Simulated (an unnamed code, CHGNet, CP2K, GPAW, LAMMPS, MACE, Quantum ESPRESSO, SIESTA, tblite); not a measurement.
**Running liquid K2CO3 at 1190 K (102 atoms) with Quantum ESPRESSO**

Wanted: Quantum ESPRESSO inputs and outputs for liquid K2CO3 at 1190 K (102 atoms), checked against a plane-wave reference.

Main program and level: Quantum ESPRESSO 7.5; the method is named at each step.

### 1. The starting structure

The cell holds 102 atoms: 17 C, 51 O and 34 K. Its edges and angles: a = 12.710 Å, b = 12.710 Å, c = 12.710 Å, α = 90.0°, β = 90.0°, γ = 90.0°. 34 K+, 17 CO3 2- placed at random, at 1.9 g/cm³; overlaps pushed apart, then 10 ps at 1590 K with harmonic planar carbonate ions with charges +1 on C and -1 on O; Joung-Cheatham ions (J. Phys. Chem. B 112, 9020 (2008)); charges of ions scaled by 0.8. Snapshot after 20 ps at 1190 K and fixed volume.

The yardstick, on the same geometry:

```
method                                           : Kohn-Sham DFT, PBE, PAW, plane waves (unnamed code); cutoff 420 eV, Γ point, fermi-dirac smearing of 0.05 eV; PAW set soft_2
r.m.s. force component                           : 2.682 eV/Å
longest force                                    : 12.27 eV/Å
pressure                                         : 6.02 GPa
gap (highest filled to lowest empty level) : 1.247 eV
SCF cycles                                       : 11
time                                             : 19 s on 4 threads of Intel Xeon 6975P-C (Granite Rapids), shared host
CPU time                                         : 68 s
```

### 2. PBE, sssp-1.3.0-efficiency, 60/480 Ry

Method: Kohn-Sham DFT, PBE, SSSP efficiency 1.3.0 pseudopotentials, plane waves.

The input, pw.in:

```
&control
  calculation = 'scf'
  pseudo_dir = './pseudo'
  outdir = './tmp'
  disk_io = 'none'
  tprnfor = .true.
  tstress = .true.
/
&system
  ibrav = 0
  nat = 102
  ntyp = 3
  ecutwfc = 60
  ecutrho = 480
  nosym = .true.
  occupations = 'smearing'
  smearing = 'fd'
  degauss = 0.003675
/
&electrons
  conv_thr = 5.1e-07
  electron_maxstep = 100
  mixing_beta = 0.4
  mixing_mode = 'plain'
  diagonalization = 'david'
/
ATOMIC_SPECIES
C 12.011 C.upf
O 15.999 O.upf
K 39.098 K.upf
CELL_PARAMETERS angstrom
12.71030 0.00000 0.00000
0.00000 12.71030 0.00000
0.00000 0.00000 12.71030
ATOMIC_POSITIONS crystal
C 0.95994 0.53823 0.35896
O 0.03901 0.48755 0.31700
O 0.92177 0.61938 0.30458
O 0.95558 0.53538 0.46294
C 0.59765 0.57473 0.54314
O 0.68409 0.62404 0.51566
O 0.54159 0.51929 0.48393
O 0.56515 0.59541 0.62902
C 0.16788 0.18241 0.63138
O 0.17042 0.12158 0.55049
O 0.17460 0.13652 0.71585
O 0.16553 0.27434 0.63170
C 0.39342 0.83450 0.80829
O 0.31839 0.89122 0.81668
O 0.44057 0.83304 0.71596
O 0.39640 0.75459 0.87397
C 0.48206 0.33777 0.83796
O 0.51838 0.33253 0.92657
O 0.45306 0.43074 0.81361
O 0.44912 0.25116 0.80134
C 0.82429 0.26718 0.62052
O 0.89092 0.23182 0.56084
O 0.72916 0.26263 0.58961
O 0.83571 0.25266 0.71559
C 0.93892 0.92360 0.43824
O 0.02867 0.87761 0.47820
O 0.85874 0.86694 0.42065
O 0.93970 0.01298 0.39920
C 0.49000 0.99105 0.47464
O 0.41537 0.93134 0.44552
O 0.53096 0.99492 0.57154
O 0.51896 0.04807 0.40939
C 0.14880 0.57469 0.73618
O 0.22054 0.52699 0.67107
O 0.04780 0.57826 0.70606
O 0.18754 0.59499 0.82525
C 0.73356 0.28256 0.28321
O 0.82126 0.28631 0.23078
O 0.72373 0.22422 0.36654
O 0.68333 0.36377 0.27036
C 0.63386 0.04732 0.01954
O 0.72367 0.09738 0.03613
O 0.62773 0.97617 0.95122
O 0.57132 0.05749 0.09509
C 0.33733 0.64579 0.19784
O 0.33756 0.61747 0.29246
O 0.32986 0.74198 0.18506
O 0.32432 0.59280 0.12501
C 0.01619 0.28053 0.97653
O 0.98579 0.18910 0.98654
O 0.98660 0.34650 0.91412
O 0.08188 0.32370 0.04178
C 0.69222 0.61291 0.04521
O 0.66587 0.69335 0.97477
O 0.67307 0.63129 0.13452
O 0.75282 0.54215 0.02811
[... 42 atom lines left out ...]
K 0.76029 0.07347 0.52202
K 0.83086 0.76433 0.21264
K 0.76971 0.44017 0.42090
K 0.50639 0.79488 0.05018
K_POINTS gamma
```

Launch:

```sh
OMP_NUM_THREADS=1 pw.x -in pw.in > output.txt
```

What it wrote:

```text
Program PWSCF
     gamma-point specific algorithms are used
     sticks:   dense  smooth     PW     G-vecs:    dense   smooth      PW
     Sum       22041   11033   2749              2461495   870327  108767
     bravais-lattice index     =            0
     lattice parameter (alat)  =      24.0190  a.u.
     unit-cell volume          =   13856.8337 (a.u.)^3
     number of atoms/cell      =          102
     number of atomic types    =            3
     number of electrons       =       680.00
     number of Kohn-Sham states=          408
     kinetic-energy cutoff     =      60.0000  Ry
     charge density cutoff     =     480.0000  Ry
     scf convergence threshold =      5.1E-07
     mixing beta               =       0.4000
     number of iterations used =            8  plain     mixing
     Exchange-correlation= SLA  PW   PBX  PBC
                           (   1   4   3   4   0   0   0)
     crystal axes: (cart. coord. in units of alat)
               a(1) = (   1.000000   0.000000   0.000000 )
               a(2) = (   0.000000   1.000000   0.000000 )
               a(3) = (   0.000000   0.000000   1.000000 )
     reciprocal axes: (cart. coord. in units 2 pi/alat)
               b(1) = (  1.000000  0.000000  0.000000 )
               b(2) = (  0.000000  1.000000  0.000000 )
               b(3) = (  0.000000  0.000000  1.000000 )
     PseudoPot. # 1 for C :
     Pseudo is Projector augmented-wave + core cor, Zval =  4.0
     PseudoPot. # 2 for O :
     Pseudo is Projector augmented-wave + core cor, Zval =  6.0
     PseudoPot. # 3 for K :
     Pseudo is Projector augmented-wave + core cor, Zval =  9.0
     atomic species   valence    mass     pseudopotential
     C                 4.00    12.01100     C ( 1.00)
     O                 6.00    15.99900     O ( 1.00)
     K                 9.00    39.09800     K ( 1.00)
     No symmetry found
   Cartesian axes
     number of k points=     1  Fermi-Dirac smearing, width (Ry)=  0.0037
                       cart. coord. in units 2pi/alat
        k(    1) = (   0.0000000   0.0000000   0.0000000), wk =   2.0000000
     Dense  grid:  1230748 G-vectors     FFT dimensions: ( 180, 180, 180)
     Smooth grid:   435164 G-vectors     FFT dimensions: ( 120, 120, 120)
     Check: negative core charge=   -0.000001
     Initial potential from superposition of free atoms
     starting charge     679.3590, renormalised to     680.0000
     Starting wfcs are  544 randomized atomic wfcs
     Self-consistent Calculation
     iteration #  1     ecut=    60.00 Ry     beta= 0.40
     total energy              =   -6280.38032369 Ry
     estimated scf accuracy    <      20.23144227 Ry
     iteration #  2     ecut=    60.00 Ry     beta= 0.40
     total energy              =   -6284.62667473 Ry
     estimated scf accuracy    <       1.18817911 Ry
     iteration #  3     ecut=    60.00 Ry     beta= 0.40
     total energy              =   -6284.68848359 Ry
     estimated scf accuracy    <       0.36442698 Ry
     iteration #  4     ecut=    60.00 Ry     beta= 0.40
     total energy              =   -6284.72762917 Ry
     estimated scf accuracy    <       0.05849452 Ry
     iteration #  5     ecut=    60.00 Ry     beta= 0.40
     total energy              =   -6284.73306893 Ry
     estimated scf accuracy    <       0.00626771 Ry
     iteration #  6     ecut=    60.00 Ry     beta= 0.40
     total energy              =   -6284.73449232 Ry
     estimated scf accuracy    <       0.00159312 Ry
     iteration #  7     ecut=    60.00 Ry     beta= 0.40
     total energy              =   -6284.73480590 Ry
     estimated scf accuracy    <       0.00015704 Ry
     iteration #  8     ecut=    60.00 Ry     beta= 0.40
     total energy              =   -6284.73483510 Ry
     estimated scf accuracy    <       0.00006322 Ry
     iteration #  9     ecut=    60.00 Ry     beta= 0.40
     total energy              =   -6284.73484802 Ry
     estimated scf accuracy    <       0.00000454 Ry
     iteration # 10     ecut=    60.00 Ry     beta= 0.40
     total energy              =   -6284.73484918 Ry
     estimated scf accuracy    <       0.00000118 Ry
     iteration # 11     ecut=    60.00 Ry     beta= 0.40
     End of self-consistent calculation
          k = 0.0000 0.0000 0.0000 ( 54384 PWs)   bands (ev):
   -28.1094 -27.6955 -27.5913 -27.4997 -27.3767 -27.0741 -27.0359 -26.9520
   -26.9474 -26.9381 -26.9016 -26.8516 -26.8438 -26.8157 -26.7679 -26.7611
   -26.7588 -26.7357 -26.6701 -26.6287 -26.6091 -26.5891 -26.5482 -26.4955
   -26.4472 -26.4126 -26.2260 -26.2050 -26.1254 -25.8811 -25.8416 -25.8093
   -25.6834 -25.6688 -20.5980 -20.3398 -20.2041 -20.0851 -19.9688 -19.9227
   -19.7376 -19.7252 -19.6430 -19.6234 -19.4349 -19.3760 -19.3595 -19.0360
   -18.9660 -18.7210 -18.1701 -17.1155 -17.0089 -16.9292 -16.8293 -16.6551
   -16.5798 -16.4848 -16.2620 -16.2581 -16.2517 -16.1822 -16.1655 -16.1005
   -15.9482 -15.8501 -15.8328 -15.8225 -15.8174 -15.6657 -15.6295 -15.5516
   -15.5132 -15.4947 -15.4859 -15.4708 -15.4158 -15.3803 -15.3169 -15.0421
   -14.9791 -14.9693 -14.9129 -14.5381 -14.4445 -11.6811 -11.5858 -11.5198
   -11.2552 -11.1579 -11.1535 -11.1511 -11.1441 -11.0617 -11.0489 -11.0000
[...]
8.0062   8.0518   8.0868   8.1484   8.1852   8.2177   8.2582   8.2971
     8.3310   8.3777   8.4226   8.4418   8.4668   8.4911   8.5859   8.6090
     8.6664   8.6885   8.6940   8.7380   8.7520   8.7919   8.8243   8.8560
     8.8806   8.9074   8.9324   9.0014   9.0225   9.0324   9.0835   9.0987
     9.1464   9.1844   9.2161   9.2274   9.2462   9.2727   9.3026   9.3585
     the Fermi energy is     4.4893 ev
!    total energy              =   -6284.73484951 Ry
     total all-electron energy =    -49920.032227 Ry
     estimated scf accuracy    <       0.00000011 Ry
     smearing contrib. (-TS)   =      -0.00000079 Ry
     internal energy E=F+TS    =   -6284.73484872 Ry
     The total energy is F=E-TS. E is the sum of the following terms:
     one-electron contribution =   -2486.84118286 Ry
     hartree contribution      =    1531.06321806 Ry
     xc contribution           =    -847.53665111 Ry
     ewald contribution        =   -2007.38348142 Ry
     one-center paw contrib.   =   -2474.03675138 Ry
     convergence has been achieved in  11 iterations
     Forces acting on atoms (cartesian axes, Ry/au):
     atom    1 type  1   force =     0.14034022    0.12500632    0.06221774
     atom    2 type  2   force =    -0.01090187   -0.04092451   -0.03733992
     atom    3 type  2   force =    -0.02722817   -0.06183537    0.01508245
     atom    4 type  2   force =    -0.05046919   -0.03039900   -0.05138312
     atom    5 type  1   force =     0.11480746    0.07083038   -0.13119380
     atom    6 type  2   force =     0.03259370   -0.01574988   -0.06251143
     atom    7 type  2   force =    -0.03612690   -0.09240581   -0.11994270
     atom    8 type  2   force =    -0.10165854    0.05383668    0.28651676
     atom    9 type  1   force =     0.03651851   -0.24207709   -0.09167504
     atom   10 type  2   force =    -0.01170766   -0.01636959   -0.09355657
     atom   11 type  2   force =     0.00681967   -0.15174389    0.27630531
     atom   12 type  2   force =    -0.01357648    0.38913993   -0.06246858
[...]
atom   98 type  3   force =     0.00159375   -0.00995944   -0.01240343
     atom   99 type  3   force =    -0.01131200    0.02029335   -0.02320636
     atom  100 type  3   force =    -0.00240892   -0.00199407    0.00863923
     atom  101 type  3   force =    -0.00321402    0.00430344    0.02983959
     atom  102 type  3   force =     0.00790160   -0.00210692    0.00086214
     Total force =     1.860049     Total SCF correction =     0.000659
     Computing stress (Cartesian axis) and pressure
          total   stress  (Ry/bohr**3)                   (kbar)     P=       60.58
   0.00031950  -0.00001164  -0.00000786           47.00       -1.71       -1.16
  -0.00001164   0.00043368   0.00009342           -1.71       63.80       13.74
  -0.00000786   0.00009342   0.00048229           -1.16       13.74       70.95
     Message from routine punch:
     Nothing written, as per user request (disk_io='none')
```

Banners, paths, timers and routine set-up lines are dropped from the logs unmarked, and long logs keep their key lines alone; longer cuts are marked.

Numbers from this run, and their distance from the reference:

```yaml
r_m_s_force_component: 2.734 eV/Å
r_m_s_difference_of_force_components: 63.03 meV/Å
longest_difference_of_force_vectors: 286.5 meV/Å
force_difference_over_r_m_s_force: 2.35 %
slope_of_forces_against_the_reference_s: 1.019
correlation_of_force_components: 0.9999
spacing_of_highest_filled_and_lowest_empty_level: 1.244 eV
gap_difference: -0.0036 eV
pressure: 6.058 GPa
pressure_difference: 0.0383 GPa
```

Length of the force difference by element (eV/Å):

```csv
element,atoms,mean,most
C,17,0.082,0.18
K,34,0.0029,0.0055
O,51,0.14,0.29
```

Levels nearest the highest filled one (eV from it): -1.16, -1.11, -0.90, -0.86, -0.74, -0.63, -0.60, -0.59, -0.47, -0.45, -0.34, 0.00, 1.24, 1.88, 1.98, 2.15, 2.28, 2.38, 2.59, 2.84, 2.91, 2.99, 3.02, 3.08.

The surroundings of O8, picked at random, nearest first, numbered as they follow in the input and with coordinates relative to it.

```csv
atom,x,y,z,distance (Å),Fx,Fy,Fz (eV/Å)
O8,0.00,0.00,0.00,0.00,-2.61,1.38,7.37
C5,0.41,-0.26,-1.09,1.20,2.95,1.82,-3.37
O7,-0.30,-0.97,-1.84,2.10,-0.93,-2.38,-3.08
O6,1.51,0.36,-1.44,2.12,0.84,-0.40,-1.61
K71,-2.12,0.23,1.28,2.48,-0.42,-0.35,0.38
K88,0.64,-2.32,0.93,2.58,0.87,0.14,-0.44
K94,-1.89,1.23,-1.78,2.88,-0.01,0.48,-0.38
O19,-1.42,-2.09,2.35,3.45,-1.02,1.66,-3.37
O15,-1.58,3.02,1.11,3.58,0.99,-0.16,0.91
K73,0.67,2.82,2.19,3.63,0.61,-0.51,0.28
K77,1.48,3.15,-1.26,3.70,-0.32,-0.40,0.26
```

Forces lie 2.4 % from the reference's.

### 3. What came out

```
force difference from the reference : QE PBE, sssp-1.3.0-efficiency, 60/480 Ry, 2.4 %
```

**Reading.** PBE on plane waves or a grid with other potentials, cutoffs or grids differs from the reference by 2.4 % (QE PBE, sssp-1.3.0-efficiency, 60/480 Ry) of the r.m.s. force; this holds the reference's own error, so differences of a few per cent don't tell which side is nearer the exact PBE result (QE's 60 Ry are 816 eV, against the reference's 420 eV). PBE gaps agree with the reference's 1.25 eV within 0.004 eV. The frame stands for 1190 K, but pressures are static and levels are smeared at 580 K. The network of bonds at the start is that of the classical potential that made the cell, and needn't be the one that DFT or experiment would give. The electronic-structure runs sample only Γ, in a cell whose shortest periodic width is 13 Å.

[Also dropped from logs without a mark: logging warnings of Python, and SIESTA's first energy breakdown and zero terms.]

[Logs are printed without paths, hosts, clocks, repeated set-up lines and the standing remarks that a program may print on its own settings, such as how far it seeks lower states.]

[Hosts, paths, dates, database ids (printed as entryN), source tags and the programs' standing remarks are cut or masked in the printed files.]
